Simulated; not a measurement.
# BP (F-43m): Pb_B, q = −1

Aim: the structure, spin and electronic states of Pb_B in BP (F-43m) with charge −1. The model is a cell of 54 host atoms with 1 B taken out and 1 Pb put in.

Method: plane-wave PAW DFT, r2SCAN; relaxation and single points of a defect supercell at fixed charge in a uniform background.

## 1. Set-up

The cell holds 54 atoms: 26 B, 27 P and 1 Pb. Its edges and angles: a = 9.623 Å, b = 9.623 Å, c = 9.623 Å, α = 60.0°, β = 60.0°, γ = 60.0°. It derives from BP (space group F-43m). Nearest the centre at fractional (0.667, 0.333, 0.667): Pb47 at 0.00 Å, P22 at 1.96 Å, P40 at 1.96 Å, P24 at 1.96 Å, P28 at 1.96 Å, B41 at 3.21 Å, B35 at 3.21 Å, B29 at 3.21 Å. The cell carries charge −1.

Coordinates:

```xyz
54
Lattice="0.0000 6.8046 6.8046 6.8046 0.0000 6.8046 6.8046 6.8046 0.0000" Properties=species:S:1:pos:R:3 pbc="T T T"
B     0.0000    0.0000    0.0000
P     3.4023    3.4023    3.4023
B     2.2682    2.2682    0.0000
P     5.6705    5.6705    3.4023
B     4.5364    4.5364    0.0000
P     7.9386    7.9386    3.4023
B     2.2682    0.0000    2.2682
P     5.6705    3.4023    5.6705
B     4.5364    2.2682    2.2682
P     7.9386    5.6705    5.6705
B     6.8046    4.5364    2.2682
P    10.2068    7.9386    5.6705
B     4.5364    0.0000    4.5364
P     7.9386    3.4023    7.9386
B     6.8046    2.2682    4.5364
P    10.2068    5.6705    7.9386
B     9.0727    4.5364    4.5364
P    12.4750    7.9386    7.9386
B     0.0000    2.2682    2.2682
P     3.4023    5.6705    5.6705
B     2.2682    4.5364    2.2682
P     5.6705    7.9386    5.6705
B     4.5364    6.8046    2.2682
P     7.9386   10.2068    5.6705
B     2.2682    2.2682    4.5364
P     5.6705    5.6705    7.9386
B     4.5364    4.5364    4.5364
P     7.9386    7.9386    7.9386
B     6.8046    6.8046    4.5364
P    10.2068   10.2068    7.9386
B     4.5364    2.2682    6.8046
P     7.9386    5.6705   10.2068
B     6.8046    4.5364    6.8046
P    10.2068    7.9386   10.2068
B     9.0727    6.8046    6.8046
P    12.4750   10.2068   10.2068
B     0.0000    4.5364    4.5364
P     3.4023    7.9386    7.9386
B     2.2682    6.8046    4.5364
P     5.6705   10.2068    7.9386
B     4.5364    9.0727    4.5364
P     7.9386   12.4750    7.9386
B     2.2682    4.5364    6.8046
P     5.6705    7.9386   10.2068
B     4.5364    6.8046    6.8046
P     7.9386   10.2068   10.2068
Pb    6.8046    9.0727    6.8046
P    10.2068   12.4750   10.2068
B     4.5364    4.5364    9.0727
P     7.9386    7.9386   12.4750
B     6.8046    6.8046    9.0727
P    10.2068   10.2068   12.4750
B     9.0727    9.0727    9.0727
P    12.4750   12.4750   12.4750
```

Known beforehand: the electronic dielectric constant, 9.31, and the static one, 9.42, computed on the host (DFPT, PBEsol, on the r2SCAN cell), and a cell off the functional's own equilibrium shifts the ionic part.

The cell's shortest repeat is 9.6 Å.

Spin is on, and the cell's moment is fixed at 2 μB.

## 2. Relaxing the atoms, r2SCAN

Random displacements of about 0.05 Å break the site symmetry at the start, so that the relaxation can reach a distorted minimum if there is one. Forces are taken on a 2×2×2 shifted mesh. The cell holds 1 electron more than the neutral one, with a uniform background that keeps it neutral on the whole. The moment is locked at 2 μB to get this spin state; other moments, where tried, are runs of their own.

qm1_M2.relax/input.yaml

```yaml
crystal:
  lattice:
    - [0.0, 2.26818541, 2.26818541]
    - [2.26818541, 0.0, 2.26818541]
    - [2.26818541, 2.26818541, 0.0]
  atoms:
    - { symbol: B, position: [0.0, 0.0, 0.0] }
    - { symbol: P, position: [0.75, 0.75, 0.75] }
  supercell: [3, 3, 3]
  defects: [{ substitution: { at: 46, symbol: Pb } }]
total_charge: -1
basis:
  ecutwfc: 500
  xc_grid: 2
hamiltonian:
  xc: r2scan
  pseudopotentials: { kind: paw, paw: { folder: soft_1 } }
kpoints:
  mp_grid: { grid: [2, 2, 2], shift: [0.5, 0.5, 0.5] }
magnetization:
  spin_polarized: true
  initial_magnetization: 2
  spin_locking: { lock_magnetization: hard }
scf:
  occupations: { method: fixed }
  max_iter: 60
output:
  forces: true
  charged_corrections: { epsilon: 9.31, static_epsilon: 9.42 }
relax:
  f_tol: 0.02
  max_steps: 80
  random_displacement: { amplitude: 0.05, seed: 1648 }
checkpoint:
  write: "../qm1_M2.relax.run"
  compress: false
  write_wavefunctions: true
  write_every: 100000
```

The run is started by

```
$ dft run input.yaml --threads 4 --pin off --max-ram 7536MiB --backend cpu --events-out ev --progress --plain --runs-dir out
```

Numbers of over 12 decimals in the logs are rounded to 6 here.

What it wrote:

```text
[... repeated set-up lines and file paths are left out, and long positions are rounded to six places ...]
Warning: This run holds its total moment fixed (magnetization.spin_locking.lock_magnetization: hard) and mixes its density by anderson or broyden (scf.mixing.algorithm, typed or taken by auto). [...]
Engine: dft, x86_64-unknown-linux-gnu
Pseudopotentials: kind: paw
Pseudopotential: B, paw, valence charge 3, recommended cutoff 500 eV (meta_gga), soft_1/B.paw
Pseudopotential: P, paw, valence charge 5, recommended cutoff 500 eV (meta_gga), soft_1/P.paw
Pseudopotential: Pb, paw, valence charge 14, recommended cutoff 500 eV (meta_gga), soft_1/Pb.paw
Functional definition: r2SCAN
  parameter k0 = 0.174
  parameter k1 = 0.065
  parameter a1 = 4.9479
  exchange = r2scan_x(k0 = k0, k1 = k1, a1 = a1)
  correlation = r2scan_c
Crystal: 54 atoms, lattice volume = 630.129 Å³
Basis set: ecut = 500 eV, 16049 PW (Γ), exchange–correlation on 144×144×144 points (8 copies of the dense FFT grid, shifted against one another)
Bands: 169, of which v1, the nominal top of the filled ones, is band 114 counted from 1 (113 counted from 0)
Symmetry: 1 space group operations
k-points: 4 of 8 (time reversal used)
Non-local potential: B, projectors of the file, l = 0: 2, l = 1: 2, l = 2: 1
Non-local potential: P, projectors of the file, l = 0: 2, l = 1: 2, l = 2: 1
Non-local potential: Pb, projectors of the file, l = 0: 2, l = 1: 2, l = 2: 2, l = 3: 1
PAW form: soft (Blöchl's): semilocal exchange-correlation on the pseudo side does not see the compensation charge
PAW frozen core: B, regenerated for the run's functional (the file was generated under x = pbe(κ = 0.804, μ = 0.219515), c = pbe(β = 0.066725))
PAW frozen core: P, regenerated for the run's functional (the file was generated under x = pbe(κ = 0.804, μ = 0.219515), c = pbe(β = 0.066725))
PAW frozen core: Pb, regenerated for the run's functional (the file was generated under x = pbe(κ = 0.804, μ = 0.219515), c = pbe(β = 0.066725))
PAW one-centre angular grid: B, 302 points (default); XC on 223 of its mesh's 2233 points in the sphere
PAW one-centre angular grid: P, 302 points (default); XC on 160 Gauss nodes
PAW one-centre angular grid: Pb, 590 points (default); XC on 160 Gauss nodes
Initial density: superposition of atomic densities (chi_scale 0.1, normalization cell)
Starting moments: Σ|m| = 2 μB on 54 of 54 sites
Initial wavefunctions: pseudopotential atomic-orbital guess
Functional: x = r2scan, c = r2scan; τ floored in thin density (d = 2e-4 eV/Å³)
SCF iter   1: F=—  HF=-36493.856028 eV  |F-HF|=—  |Δ(HF+E_count)|=         —  Δρ=4.28e-2 (↑4.19e-2 ↓4.28e-2)  dr2=5.08e1  dr2_τ=1.45e0  dr2_m=4.95e-3  M=2.000 μB ∫|m|=2.000 μB  β_m=1.20  ethr=3.10e-3  ⟨swp⟩=9.8  Hψ=6831  notcnv=0  defer=406
preconditioner: auto → Resta (q_TF=auto, 2.303 Å⁻¹)  ε∞=4.3  [insulator: Δε(μ)=0.068 eV  Ē_g=12.362 eV  n_scr=136 (ndim 8)  ℏωp=22.3 eV  f_vac=0.000  ε∞_Penn≈4.3]
spin=Collinear: Resta preconditioning applied to the charge; magnetization (m = ρ↑ − ρ↓) channel mixes plain (no charge-response kernel on spin).
SCF iter   2: F=—  HF=-36487.238346 eV  |F-HF|=—  |Δ(HF+E_count)|=    6.62e0  Δρ=2.93e-2 (↑2.93e-2 ↓2.93e-2)  dr2=2.26e1  dr2_τ=4.92e-2  dr2_m=2.71e-4  M=2.000 μB ∫|m|=2.002 μB  β_m=1.20  ethr=3.10e-3  ⟨swp⟩=4.2  Hψ=2549  notcnv=0  defer=401  κ⁻¹=1.0e0(r=1)
SCF iter   3: F=—  HF=-36483.941756 eV  |F-HF|=—  |Δ(HF+E_count)|=    3.30e0  Δρ=1.04e-2 (↑1.04e-2 ↓1.04e-2)  dr2=2.42e0  dr2_τ=9.64e-3  dr2_m=1.70e-4  M=2.000 μB ∫|m|=2.016 μB  β_m=1.20  ethr=3.10e-3  ⟨swp⟩=5.5  Hψ=2510  notcnv=0  defer=405  κ⁻¹=5.9e-2(r=2)
SCF iter   4: F=—  HF=-36483.845820 eV  |F-HF|=—  |Δ(HF+E_count)|=   9.59e-2  Δρ=5.62e-3 (↑5.62e-3 ↓5.57e-3)  dr2=8.02e-1  dr2_τ=2.61e-3  dr2_m=3.80e-5  M=2.000 μB ∫|m|=2.013 μB  β_m=1.20  ethr=1.06e-3  ⟨swp⟩=3.1  Hψ=1834  notcnv=0  defer=420  κ⁻¹=8.1e-3(r=3)
SCF iter   5: F=—  HF=-36483.843004 eV  |F-HF|=—  |Δ(HF+E_count)|=   2.82e-3  Δρ=1.77e-3 (↑1.77e-3 ↓1.53e-3)  dr2=4.72e-2  dr2_τ=1.03e-3  dr2_m=2.47e-4  M=2.000 μB ∫|m|=2.011 μB  β_m=1.20  ethr=3.52e-4  ⟨swp⟩=4.5  Hψ=2113  notcnv=0  defer=422  κ⁻¹=2.9e-4(r=4)
SCF iter   6: F=—  HF=-36483.829307 eV  |F-HF|=—  |Δ(HF+E_count)|=   1.37e-2  Δρ=9.46e-4 (↑9.46e-4 ↓8.91e-4)  dr2=1.42e-2  dr2_τ=1.83e-4  dr2_m=2.73e-5  M=2.000 μB ∫|m|=2.014 μB  β_m=1.20  ethr=2.07e-5  ⟨swp⟩=4.2  Hψ=2580  notcnv=0  defer=424  κ⁻¹=1.2e-4(r=5)
SCF iter   7: F=—  HF=-36483.834374 eV  |F-HF|=—  |Δ(HF+E_count)|=   5.07e-3  Δρ=4.68e-4 (↑4.68e-4 ↓3.89e-4)  dr2=4.68e-3  dr2_τ=1.20e-4  dr2_m=5.77e-5  M=2.000 μB ∫|m|=2.018 μB  β_m=1.20  ethr=6.21e-6  ⟨swp⟩=4.2  Hψ=2220  notcnv=0  defer=424  κ⁻¹=3.1e-5(r=6)
SCF iter   8: F=—  HF=-36483.833744 eV  |F-HF|=—  |Δ(HF+E_count)|=   6.30e-4  Δρ=2.08e-4 (↑2.08e-4 ↓1.81e-4)  dr2=9.37e-4  dr2_τ=1.07e-5  dr2_m=1.21e-5  M=2.000 μB ∫|m|=2.017 μB  β_m=1.20  ethr=2.05e-6  ⟨swp⟩=3.0  Hψ=2445  notcnv=0  defer=424  κ⁻¹=9.4e-6(r=7)
SCF iter   9: F=—  HF=-36483.833883 eV  |F-HF|=—  |Δ(HF+E_count)|=   1.39e-4  Δρ=6.27e-5 (↑5.31e-5 ↓6.27e-5)  dr2=1.01e-4  dr2_τ=1.50e-6  dr2_m=4.14e-6  M=2.000 μB ∫|m|=2.016 μB  β_m=1.20  ethr=4.11e-7  ⟨swp⟩=3.8  Hψ=2335  notcnv=0  defer=424  κ⁻¹=2.0e-6(r=8)
SCF iter  10: F=—  HF=-36483.833886 eV  |F-HF|=—  |Δ(HF+E_count)|=   2.80e-6  Δρ=2.48e-5 (↑2.14e-5 ↓2.48e-5)  dr2=8.44e-6  dr2_τ=2.77e-7  dr2_m=1.02e-6  M=2.000 μB ∫|m|=2.015 μB  β_m=1.20  ethr=4.39e-9  ⟨swp⟩=6.6  Hψ=6728  notcnv=0  κ⁻¹=1.1e-6(r=8)
SCF iter  11: F=—  HF=-36483.833888 eV  |F-HF|=—  |Δ(HF+E_count)|=   2.79e-6  Δρ=1.46e-5 (↑1.46e-5 ↓1.33e-5)  dr2=4.29e-6  dr2_τ=1.36e-7  dr2_m=9.61e-8  M=2.000 μB ∫|m|=2.015 μB  β_m=1.20  ethr=3.70e-9  ⟨swp⟩=6.1  Hψ=4346  notcnv=0  κ⁻¹=9.7e-7(r=8)
SCF iter  12: F=-36483.833886 eV  HF=-36483.833887 eV  |F-HF|=5.25e-7  |Δ(HF+E_count)|=   1.87e-6  Δρ=6.93e-6 (↑6.53e-6 ↓6.93e-6)  dr2=8.35e-7  dr2_τ=2.52e-8  dr2_m=1.75e-8  M=2.000 μB ∫|m|=2.015 μB  ethr=1.88e-9  ⟨swp⟩=5.8  Hψ=4197  notcnv=0
SCF 1 converged in 12 iterations: F = -36483.833886 eV  dr2 = 8.35e-7
  greatest PAW one-centre occupation: 0.974 electrons in one spin orbital (limit 2), on the Pb atom at site 46 (counted from 0), in its partial waves of l = 2
relax step   1: F+E_penalty+E_count = -36483.83388603 eV  Δ(F+E_penalty+E_count) = +0.000e0 eV  max|allowed force component| = 1.291e1 eV/Å  Δτ_max = 0.0000 Å  (12 SCF iters, dr2 threshold 1.00e-5 eV, accepted)
[... the SCF cycles and remarks between the steps are left out from here to the last step ...]
[...]
SCF iter   4: F=—  HF=-36497.540731 eV  |F-HF|=—  |Δ(HF+E_count)|=   2.13e-4  Δρ=2.06e-5 (↑2.06e-5 ↓1.97e-5)  dr2=7.88e-6  dr2_τ=1.99e-8  dr2_m=4.57e-8  M=2.000 μB ∫|m|=2.056 μB  β_m=1.20  ethr=3.67e-8  ⟨swp⟩=3.0  Hψ=2207  notcnv=0  defer=423  κ⁻¹=5.5e-3(r=3)
SCF iter   5: F=—  HF=-36497.540732 eV  |F-HF|=—  |Δ(HF+E_count)|=   1.06e-6  Δρ=7.19e-6 (↑6.67e-6 ↓7.19e-6)  dr2=9.44e-7  dr2_τ=2.96e-9  dr2_m=2.12e-8  M=2.000 μB ∫|m|=2.056 μB  β_m=1.20  ethr=3.46e-9  ⟨swp⟩=2.6  Hψ=1632  notcnv=0  defer=423  κ⁻¹=1.0e-3(r=4)
SCF iter   6: F=—  HF=-36497.540732 eV  |F-HF|=—  |Δ(HF+E_count)|=   2.58e-7  Δρ=3.34e-6 (↑3.13e-6 ↓3.34e-6)  dr2=2.19e-7  dr2_τ=7.51e-10  dr2_m=4.93e-9  M=2.000 μB ∫|m|=2.056 μB  β_m=1.20  ethr=4.14e-10  ⟨swp⟩=3.5  Hψ=2294  notcnv=0  defer=421  κ⁻¹=2.4e-4(r=5)
SCF iter   7: F=—  HF=-36497.540732 eV  |F-HF|=—  |Δ(HF+E_count)|=   7.80e-8  Δρ=1.60e-6 (↑1.60e-6 ↓1.56e-6)  dr2=6.40e-8  dr2_τ=2.23e-10  dr2_m=4.54e-10  M=2.000 μB ∫|m|=2.056 μB  β_m=1.20  ethr=4.39e-11  ⟨swp⟩=5.5  Hψ=4069  notcnv=0  κ⁻¹=4.4e-5(r=6)
SCF iter   8: F=—  HF=-36497.540732 eV  |F-HF|=—  |Δ(HF+E_count)|=   1.84e-8  Δρ=6.44e-7 (↑5.76e-7 ↓6.44e-7)  dr2=7.98e-9  dr2_τ=5.45e-11  dr2_m=4.62e-10  M=2.000 μB ∫|m|=2.056 μB  β_m=1.20  ethr=2.81e-11  ⟨swp⟩=4.8  Hψ=3435  notcnv=0  κ⁻¹=1.2e-5(r=7)
SCF iter   9: F=-36497.540732 eV  HF=-36497.540732 eV  |F-HF|=2.69e-10  |Δ(HF+E_count)|=   4.67e-9  Δρ=3.11e-7 (↑3.04e-7 ↓3.11e-7)  dr2=2.33e-9  dr2_τ=9.98e-12  dr2_m=1.30e-11  M=2.000 μB ∫|m|=2.056 μB  ethr=3.50e-12  ⟨swp⟩=4.0  Hψ=3028  notcnv=0
SCF 7 converged in 9 iterations: F = -36497.540732 eV  dr2 = 2.33e-9
relax step   7: F+E_penalty+E_count = -36497.54073201 eV  Δ(F+E_penalty+E_count) = -1.350e-3 eV  max|allowed force component| = 9.840e-3 eV/Å  Δτ_max = 0.0059 Å  (9 SCF iters, accepted)
NSCF: frozen V_eff on 4 k-points
the band table was solved once a step of the walk had ended and its energy, with any forces and stress, was formed, with the checks that follow a solve (8353 applications of the Hamiltonian). They found nothing against the state; [...]
iter 1 solved again at ethr=1.02e-12 eV; its pass at ethr=3.10e-3 eV (dr2=2.33e-9 eV) is discarded
SCF iter   1: F=—  HF=-36497.540732 eV  |F-HF|=—  |Δ(HF+E_count)|=         —  Δρ=3.11e-7 (↑3.04e-7 ↓3.11e-7)  dr2=2.33e-9  dr2_τ=9.97e-12  dr2_m=1.32e-11  M=2.000 μB ∫|m|=2.056 μB  β_m=1.20  ethr=1.02e-12  ⟨swp⟩=2.4  Hψ=4679  notcnv=0
SCF iter   2: F=-36497.540732 eV  HF=-36497.540732 eV  |F-HF|=1.96e-10  |Δ(HF+E_count)|=  2.33e-10  Δρ=2.30e-7 (↑2.29e-7 ↓2.30e-7)  dr2=1.34e-9  dr2_τ=5.01e-12  dr2_m=4.21e-13  M=2.000 μB ∫|m|=2.056 μB  ethr=1.02e-12  ⟨swp⟩=1.9  Hψ=1455  notcnv=0
SCF 8 converged in 2 iterations: F = -36497.540732 eV  dr2 = 1.34e-9
NSCF: frozen V_eff on 4 k-points
the band table was solved once a step of the walk had ended and its energy, with any forces and stress, was formed, with the checks that follow a solve (5004 applications of the Hamiltonian). They found nothing against the state; [...]
SCF converged after 2 iterations
Stability not checked: this state was not tested for a lower state beside it, because the mixer in use, unlike msr1, does not test its closes by its own steps (another_mixer; see scf.mixing.algorithm and scf.lower_state_search)
Magnetization: 2.0000 μB (115.0000 up, 113.0000 down)
Absolute magnetization: 2.0398 μB (∫|ρ↑−ρ↓|, with the PAW one-centre terms)
Spin contamination: 0.0042 ħ² per cell (⟨S²⟩ above its minimum at these occupations)
Per-site moments (μB) at R_I (Å): [(0.011826, 0.808536), (0.00937363, 0.789299), (0.00816561, 0.808342), [... 51 left out ...]
Free energy (F): -36497.540732 eV
Harris-Foulkes:  -36497.540732 eV  (|F-HF|=1.96e-10)
Internal energy: -36497.540732 eV  (E = F + TS)
E sigma→0 (E₀):  -36497.540732 eV
Fermi energy:    11.566137 (↑ 11.899966, ↓ 9.821501) eV
--- Per-component energies (eV) ---
  E_band       = 553.244198
  E_kinetic    = 3564.157691
  E_local      = -2840.083019  (includes V_loc(G=0)·N_el)
  E_nonlocal   = 1356.439317
  E_hartree    = 988.727833
  E_xc         = -2925.077822
  E_vxc        = -3085.822347  (∫ρ·V_xc dr)
  E_paw        = -27781.241479  (= ΣΔE_a)
  E_vpaw       = -563.086963  (= ΣTr[D̂ρ^β])
  E_aug_tail   = -0.000003  (compensation charges beyond the density's cutoff)
  E_vtau       = 144.183842  (kinetic-family band-sum trace: ∫τ·v_τ [+ j·A + Jᵃ·Aᵃ] dr)
  E_ewald      = -8858.496313
  E_core_change = -1.966937  (= ΣΔE_core)
  E_smearing   = -0.000000  (= −TS)
  E_closure    = 0.000000  (closes the sum)
  E_deformation_potential = -16.814134  (in the stress; not in F)
  Σ components = -36497.540732   (vs F -36497.540732, Δ=0.00e0)
--- Forces (eV/Å), atoms counted from 1 ---
  atom   1  B     -0.00027778     0.00306273     0.00134744
  atom   2  P      0.00132785    -0.00258379     0.00234552
  [... 19 atoms left out ...]
  atom  22  P      0.00705856    -0.00490248     0.00190879
  [... 1 atom left out ...]
  atom  24  P      0.00884201     0.00221117    -0.00576514
  atom  25  B     -0.00237172     0.00055954     0.00217418
  [... 2 atoms left out ...]
  atom  28  P      0.00150627    -0.00364037     0.00171071
  atom  29  B      0.00000734     0.00281272     0.00171106
  [... 5 atoms left out ...]
  atom  35  B     -0.00388226     0.00413965     0.00229249
  [... 4 atoms left out ...]
  atom  40  P     -0.00047036     0.00075600     0.00647260
  atom  41  B     -0.00037217    -0.00071910     0.00220882
  [... 3 atoms left out ...]
  atom  45  B      0.00227036     0.00524744     0.00056760
  [... 1 atom left out ...]
  atom  47  Pb    -0.00983718     0.00665620    -0.00512108
  [... 7 atoms left out ...]
  max |Σ_I F_I| component: 5.31e-3 eV/Å
--- Charged-cell corrections in eV (Makov–Payne, q = -1.000 e, ε = 9.420) ---
  F (periodic)     = -36497.540732  (uncorrected; the corrections below are reported, never added to it)
  E_corr1          = +0.257494  (monopole, q²α_M/2εL)
  F Makov-Payne    = -36497.283238  (F + E_corr1; no measured alignment; for a localised charge, not one spread in a band: unchecked)
  no potential alignment in this run, which stands beside a crystal: run the host's input off dft write-host-input, and read the two finished runs by dft place-levels (neither reads a slab, a wire or a sheet, whose cell leaves a vacuum)
--- Band table (eV; the first three rows and the last of 8) ---
  k-point 0 ↑: bands = ["-8.0343", "-8.0322", "-8.0289", "-7.6953", [... 161 left out ...] "16.1823", "16.1856", "17.0994", "17.1124"]
  k-point 1 ↑: bands = ["-8.0348", "-8.0322", "-8.0289", "-7.6954", [... 161 left out ...] "16.1978", "16.2203", "16.2634", "16.2910"]
  [... further k-points left out ...]
--- Relaxed structure (7 steps of the walk, 6 accepted, 0 SCFs on fresh bases) ---
  F+E_penalty+E_count = -36497.54073201 eV   max|allowed force component| = 9.840e-3 eV/Å
  atoms:
    - { symbol: B, position: [0.000584, -0.001045, 0.001838] }
    - { symbol: P, position: [0.249066, 0.250384, 0.250221] }
    [... 19 atoms left out ...]
    - { symbol: P, position: [0.566433, 0.232149, 0.567613] }
    [... 1 atom left out ...]
    - { symbol: P, position: [0.566653, 0.231921, 0.969503] }
    - { symbol: B, position: [0.327237, 0.332989, 0.006714] }
    [... 2 atoms left out ...]
    - { symbol: P, position: [0.566060, 0.635036, 0.567082] }
    - { symbol: B, position: [0.327275, 0.332901, 0.668317] }
    [... 5 atoms left out ...]
    - { symbol: B, position: [0.327062, 0.671588, 0.668314] }
    [... 4 atoms left out ...]
    - { symbol: P, position: [0.968273, 0.232068, 0.567843] }
    - { symbol: B, position: [0.667222, -0.007222, 0.668446] }
    [... 3 atoms left out ...]
    - { symbol: B, position: [0.667130, 0.332933, 0.328354] }
    [... 1 atom left out ...]
    - { symbol: Pb, position: [0.666637, 0.333340, 0.667841] }
    [... 7 atoms left out ...]
```

Run time: 3.6 min. Hardware: 4 threads of Intel Xeon Platinum 8559C (Emerald Rapids), shared host; peak memory 3.7 GiB; 14 min of CPU time.

The steps of the relaxation:

```csv
step,energy less that of the first step (eV),largest force component (eV/Å)
1,0.0000,12.9063
2,-9.8798,5.1885
3,-13.5393,0.8202
4,-13.6341,0.4542
5,-13.7055,0.0503
6,-13.7041,0.0935
7,-13.7068,0.0098
```

Relaxation step 6 was tried and not accepted.

The atoms that moved most (Å, from the sites as typed, ahead of the random displacement, the mean shift of all atoms taken out):

```csv
atom,dx,dy,dz,length
P28,0.237,-0.238,0.239,0.412
P24,0.233,0.236,-0.232,0.405
P40,-0.231,0.236,0.233,0.405
P22,-0.232,-0.232,-0.232,0.402
B11,0.008,0.044,0.042,0.061
B43,0.042,0.044,0.008,0.061
B53,0.042,0.009,0.043,0.061
B51,-0.004,-0.042,0.041,0.059
```

The largest force component ends at 0.0098 eV/Å, within the tolerance of 0.02 eV/Å. The energy fell by 13.71 eV, counted from the randomly displaced start.

Neighbours of Pb47 at the end:

```
atom  distance (Å)
 P22         2.370
 P40         2.370
 P24         2.370
 P28         2.371
 B35         3.261
 B53         3.262
 B51         3.262
 B25         3.264
  B9         3.264
 B29         3.266
 B43         3.266
 B45         3.266
 B11         3.267
  B5         3.270
 B37         3.270
 B41         3.272
```

[end of part 1 of 2]

[Logs are printed without paths, hosts, clocks, repeated set-up lines and the standing remarks that a program may print on its own settings, such as how far it seeks lower states.]

[Hosts, paths, dates, database ids (printed as entryN), source tags and the programs' standing remarks are cut or masked in the printed files.]

[A defect's name tells the site on which it was built; relaxed atoms can leave that site.]

[For some hosts the program warned that the k-mesh of the response run may be too coarse for force constants and the static dielectric constant; such warnings are not shown here.]
